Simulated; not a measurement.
# H_i (bond centre, by O) in Li3VO4 (Pmn2_1), charge +1, part 2 of 2

One charge state (+1) of a hydrogen interstitial in Li3VO4 (Pmn2_1), run in a cell of 128 host atoms with 1 H put in.

Plane-wave PAW DFT, PBEsol; relaxation and single points of a defect supercell at fixed charge in a uniform background.

So far: The structure; Relaxing the atoms, PBEsol.

### Step 3. Single point

Level of this step: plane-wave PAW DFT, PBEsol; single point of a charged defect supercell on the structure relaxed with PBEsol.

This run also reports how far each state near the gap is spread.

Input file qp1.point/input.yaml:

```yaml
crystal:
  checkpoint: "../qp1.relax_smeared.run"
  host: checkpoint
total_charge: 1
basis:
  ecutwfc: 420
  xc_grid: 2
hamiltonian:
  xc: pbesol
kpoints:
  mp_grid: { grid: [1, 1, 1] }
scf:
  occupations: { method: fermi_dirac, width: 0.01 }
  max_iter: 100
output:
  forces: true
  eigenvalues: true
  charged_corrections:
    epsilon: [3.25, 3.13, 3.33]
    static_epsilon: [6.65, 6.29, 7.7]
    defect_position: [0.306529, 0.377604, 0.278028]
  eigenstates: { localisation: true }
  populations: true
  band_densities: [{ bands: [v1, v1] }, { bands: [c1, c1] }]
  write_density: true
  write_potential: true
  volumetric_format: npy
checkpoint:
  read: "../qp1.relax_smeared.run"
  write: "../qp1.point.run"
  compress: false
  write_wavefunctions: false
  write_every: 100000
```

Run with:

```console
$ dft run input.yaml --threads 4 --pin off --max-ram 7536MiB --backend cpu --events-out ev --progress --plain --runs-dir out
```

Numbers of over 12 decimals in the logs are rounded to 6 here.

The log of the run:

```text
[...]
crystal.checkpoint: the structure is that of <dir>, a `relax` run, at its step 20: its result, under pbesol at a charge of 1 e; 129 atoms read, 0 with a starting moment; crystal.structure_sha256 for this input is
[...]
Crystal: 129 atoms, lattice volume = 1340.950 Å³
Basis set: ecut = 420 eV, 26219 PW (Γ), exchange–correlation on 180×150×144 points (8 copies of the dense FFT grid, shifted against one another)
Bands: 497, of which v1, the nominal top of the filled ones, is band 368 counted from 1 (367 counted from 0)
Symmetry: 1 space group operations
[...]
k-points: 1
[...]
SCF iter   1: F=—  HF=-91967.433367 eV  |F-HF|=—  |Δ(HF+E_count)|=         —  Δρ=2.67e-6  dr2=9.64e-8  ethr=4.14e-11  ⟨swp⟩=3.0  Hψ=1182  notcnv=0
[...]
SCF iter   2: F=-91967.433367 eV  HF=-91967.433367 eV  |F-HF|=2.06e-8  |Δ(HF+E_count)|=   1.98e-9  Δρ=1.77e-6  dr2=5.46e-8  ethr=1.31e-11  ⟨swp⟩=6.0  Hψ=2162  notcnv=0
SCF 1 converged in 2 iterations: F = -91967.433367 eV  dr2 = 5.46e-8
[...]
SCF converged after 2 iterations
Free energy (F): -91967.433367 eV
[...]
Internal energy: -91967.433367 eV  (E = F + TS)
E sigma→0 (E₀):  -91967.433367 eV
Fermi energy:    4.796922 eV
[...]
--- Forces (eV/Å), atoms counted from 1 ---
  atom   1  Li    -0.00014837    -0.00014420    -0.00012512
  atom   2  Li    -0.00021886    -0.00008591     0.00003077
  atom   3  Li     0.00032442    -0.00032296    -0.00013291
  atom   4  Li     0.00031127    -0.00014986    -0.00001944
  [... 3 atoms left out ...]
  atom   8  V     -0.00182413     0.00007774    -0.00079797
  [... 3 atoms left out ...]
  atom  12  O      0.00011719     0.00036267     0.00029896
  atom  13  O      0.00152208     0.00105660     0.00031315
  [... 2 atoms left out ...]
  atom  16  O      0.00030050    -0.00014411     0.00006806
  [... 15 atoms left out ...]
  atom  32  O      0.00063582    -0.00014102    -0.00115062
  [... 13 atoms left out ...]
  atom  46  O     -0.00003388     0.00038998     0.00033395
  [... 23 atoms left out ...]
  atom  70  Li     0.00082946     0.00072189    -0.00007988
  [... 58 atoms left out ...]
  atom 129  H     -0.00090423    -0.00211626    -0.00149004
  max |Σ_I F_I| component: 1.86e-4 eV/Å
[...]
F Makov-Payne    = n/a  (the rows are of the electrons' constant alone; dft place-levels tells what screens the charge)
[...]
--- Band table (eV) ---
[...]
--- Löwdin populations: 129 sites ---
  site symbol       q [e]
     0     Li      2.2589
     1     Li      2.2591
     2     Li      2.2581
     3     Li      2.2591
  [... 3 atoms left out ...]
     7      V     11.6456
  [... 3 atoms left out ...]
    11      O      6.7345
    12      O      6.7433
  [... 2 atoms left out ...]
    15      O      6.7296
  [... 15 atoms left out ...]
    31      O      6.7991
  [... 13 atoms left out ...]
    45      O      6.7189
  [... 23 atoms left out ...]
    69     Li      2.2539
  [... 58 atoms left out ...]
   128      H      0.6547
  spilling = 0.006056 (of n_electrons = 736.000000)
--- Band densities, each state counted as filled ---
  window                                       electrons  max residual (eV)  cut levels
  bands: [v1, v1]                               2.000000             3.1e-9           0
  bands: [c1, c1]                               2.000000             7.7e-5           0
```

Run time: 12 s. Hardware: 4 threads of Intel Xeon Platinum 8375C at 2.90GHz (Ice Lake), shared host; peak memory 2.2 GiB; 41 s of CPU time.

States next to the filling edge at the first k-point, on the run's own zero (eigenstates.tsv). The participation number counts the atoms that a state is spread over, of 129; bands count from 0.

```
spin  band  energy (eV)  occupation  participation  largest share on  share
both   362        3.034        2.00           40.2              O125   0.07
both   363        3.077        2.00           34.3                O9   0.07
both   364        3.091        2.00           29.6              O108   0.08
both   365        3.120        2.00           35.6               O75   0.06
both   366        3.129        2.00           27.0              O125   0.09
both   367        3.155        2.00           42.3               O78   0.05
both   368        6.438        0.00            2.1                V8   0.67
both   369        6.569        0.00            2.1                V8   0.67
both   370        7.036        0.00            3.8               V24   0.47
both   371        7.052        0.00            4.5               V24   0.38
both   372        7.078        0.00            5.0               V24   0.34
```

Under PBEsol at the zone centre alone, the highest filled state is spread over 42 of 129 atoms, and the lowest empty one, 3.28 eV above it, is spread over 2 of 129 atoms.

Valence electrons by atom (Löwdin), nearest atoms first, with the excess over far atoms of the same element, which can also hold differences between inequivalent host sites (the log counts sites from 0):

```
atom  distance from the centre (Å)  electrons  excess
  V8                          0.88     11.646  -0.028
 O13                          0.98      6.743  -0.068
H129                          1.71      0.655       -
 O16                          2.11      6.730  -0.082
 O12                          2.12      6.735  -0.077
 O46                          2.19      6.719  -0.092
 Li3                          2.50      2.258  -0.001
Li70                          2.67      2.254  -0.006
```

Smooth density of the highest filled band in the ac plane at fractional y = 0.378, through the centre, with atoms of Li and V and O and H within 0.45 Å of it.

Ten steps, logarithmic in the rise over the least value, from '0' (-0.01 × 1e-2 Å⁻³) to '9' (4.53 × 1e-2 Å⁻³), each cell a mean:
```
01110000000000110011100000000000110
00000000000000000000000000000000000
00023210000001000001233100000133210
00246520000134210002477400001487520
00247620000156410013689610001698631
00123200000034310002466300001476420
00000000000001100001222000000122210
00000000000000000000000000000000000
01100000000000000000000000000000111
13210012111000111121000001000001233
24321012111000122243100001000012355
13321000000000121232110000000012343
01110000000000010011000000000001111
00000000000000000000000000000000000
00001100000000000001233100000133210
00023310000002100002467400000477421
00024410000013310012589610001598531
00012100000012100002467400000376420
00000000000000000001222100000122100
00000000000000000000000000000000000
01100000000000000000000000000000121
13321000000000122112100000010001244
24421000000000133234210001000012355
13321000000001122133210000000012333
```
Columns run along a (12.6 Å), rows up along c (9.8 Å). Atoms in or near the plane, at fractional coordinates: Li at (0.00, 0.25), V at (0.25, 0.25), O at (0.14, 0.30), O at (0.38, 0.31), O at (0.25, 0.08), Li at (0.00, 0.75), V at (0.25, 0.75), O at (0.14, 0.81), O at (0.36, 0.79), O at (0.25, 0.58), V at (0.75, 0.25), O at (0.64, 0.30), O at (0.86, 0.30), O at (0.75, 0.07) and more.

Smooth density of the lowest empty band in the ac plane at fractional y = 0.378, through the centre, with atoms of Li and V and O and H within 0.45 Å of it.

Ten steps, logarithmic in the rise over the least value, from '0' (-0.17 × 1e-1 Å⁻³) to '9' (7.55 × 1e-1 Å⁻³), each cell a mean:
```
22222222223322222222222222222222222
22222222222222222222222222222222222
22222222222222222222222222222222222
22222222222222222222222222222222222
22222222222222222222222222222222222
22222222222222222222222222222222222
22222222222222222222222222222222222
22222222222222222222222222222222222
22222222222222222222222222222222222
22222222222222222222222222222222222
22222222222222222222222222222222222
22222222222222222222222222222222222
22222222222222222222222222222222222
22222222222223332222222222222222222
22233322233223432222222222222222222
22235532244333322222222222222222222
22234421044323222222222222222222222
22222236788532322222222222222222222
22222258999742222222222222222222222
22222246657532222222222222222222222
22222223333322222222222222222222222
22222234445322222222222222222222222
22222234355432222222222222222222222
22222233234332222222222222222222222
```
Columns run along a (12.6 Å), rows up along c (9.8 Å). Atoms in or near the plane, at fractional coordinates: Li at (0.00, 0.25), V at (0.25, 0.25), O at (0.14, 0.30), O at (0.38, 0.31), O at (0.25, 0.08), Li at (0.00, 0.75), V at (0.25, 0.75), O at (0.14, 0.81), O at (0.36, 0.79), O at (0.25, 0.58), V at (0.75, 0.25), O at (0.64, 0.30), O at (0.86, 0.30), O at (0.75, 0.07) and more.

Electrostatic potential energy in the ac plane at fractional y = 0.378, through the centre, with atoms of Li and V and O and H within 0.45 Å of it. With pseudopotentials it is smooth inside the atoms' cores, unlike the true potential.

Ten even steps from '0' (-29 eV) to '9' (9 eV), each cell a mean:
```
99975799999865689999865799999856899
99998999999988899999988999999989999
99999899999999999999999999999999999
99973267668866999999963587678536999
68950033114400698668820152124103886
36984341001412796447953430003436974
57999861002778997568999840004899985
89999985336899999889999974347999998
99999998568888899999999996579999999
79999995017876798799999982038999998
47976785117976885259877882038877895
79854589889998996479754798789744798
99975799999999899999865899999856899
99998999999997369999988999999999999
99999899999984038999999999999999999
99984267667730179999963587678536999
68970023113500188889830152124102887
36884241001543698557863430002436974
57999872001689998546999840003899985
89999986436899999878999974347999998
99999998547999999999999997579999999
79999996005999999889999992028999998
47986797105887897459977883038877896
79864589889864688679854798789744798
```
Columns run along a (12.6 Å; values clipped at the 3rd and 97th percentile), rows up along c (9.8 Å). Atoms in or near the plane, at fractional coordinates: Li at (0.00, 0.25), V at (0.25, 0.25), O at (0.14, 0.30), O at (0.38, 0.31), O at (0.25, 0.08), Li at (0.00, 0.75), V at (0.25, 0.75), O at (0.14, 0.81), O at (0.36, 0.79), O at (0.25, 0.58), V at (0.75, 0.25), O at (0.64, 0.30), O at (0.86, 0.30), O at (0.75, 0.07) and more.

From the caveats of place-levels on the PBEsol run of this state at the zone centre alone, each cut to its opening words:

- charge +1: it parts from the run at its places by a charge that spreads by about 2.5 Å along one vector (1.7 Å or more is wide), by its potential at epsilon [3.25, 3.13, [...]
- charge +1: its only k-point is the zone centre, where a defect's energies can be off by tenths of an eV or more
- charge +1: its displacements don't fall off away from the defect: farther atoms stand 0.013 Å off the host's places

### Step 4. Results

```json
{"charge": "+1", "total moment": "none, the run has no spin polarisation", "energy gained in the first finished relaxation of this state as set up": "19.18 eV, from the start as set up", "largest displacement from the places given at the start": "1.71 Å", "neighbours of H129": "O 1.00, O 1.86, Li 2.02, Li 2.09, V 2.47, O 2.62, V 2.68 Å", "highest filled state at the first k-point": "spread over 42 of 129 atoms", "lowest empty state at the first k-point": "3.28 eV above it, spread over 2 of 129 atoms"}
```

At charge +1 the cell relaxes by 19.18 eV from its start (a figure that depends in part on that start) in its first finished relaxation; after the last one (PBEsol) atoms stand up to 1.71 Å from the places given at the start; at the first k-point the highest filled state is spread over 42 of 129 atoms and the lowest empty one lies 3.28 eV above it. place-levels (PBEsol) holds charge +1 at 0 μB. The energy fell by 19.175 eV from the randomly displaced start; against the sites as typed, H129 ends farthest off, by 1.71 Å. H129 ends 1.71 Å from where it was put, so the defect's name tells the start alone. Against a neutral run at the same places, place-levels reads the difference in charge as wide (2.50 Å where it is widest against the cell, wide from 1.70 Å); the carrier so read can be that of either run. Limits: sampling at the zone centre alone can move energies of charged and open-shell states by tenths of an eV or more in cells of this size; PBEsol makes the gap too small and tends to spread out bound carriers.

[Logs are printed without paths, hosts, clocks, repeated set-up lines and the standing remarks that a program may print on its own settings, such as how far it seeks lower states.]

[Hosts, paths, dates, database ids (printed as entryN), source tags and the programs' standing remarks are cut or masked in the printed files.]

[A defect's name tells the site on which it was built; relaxed atoms can leave that site.]

[For some hosts the program warned that the k-mesh of the response run may be too coarse for force constants and the static dielectric constant; such warnings are not shown here.]
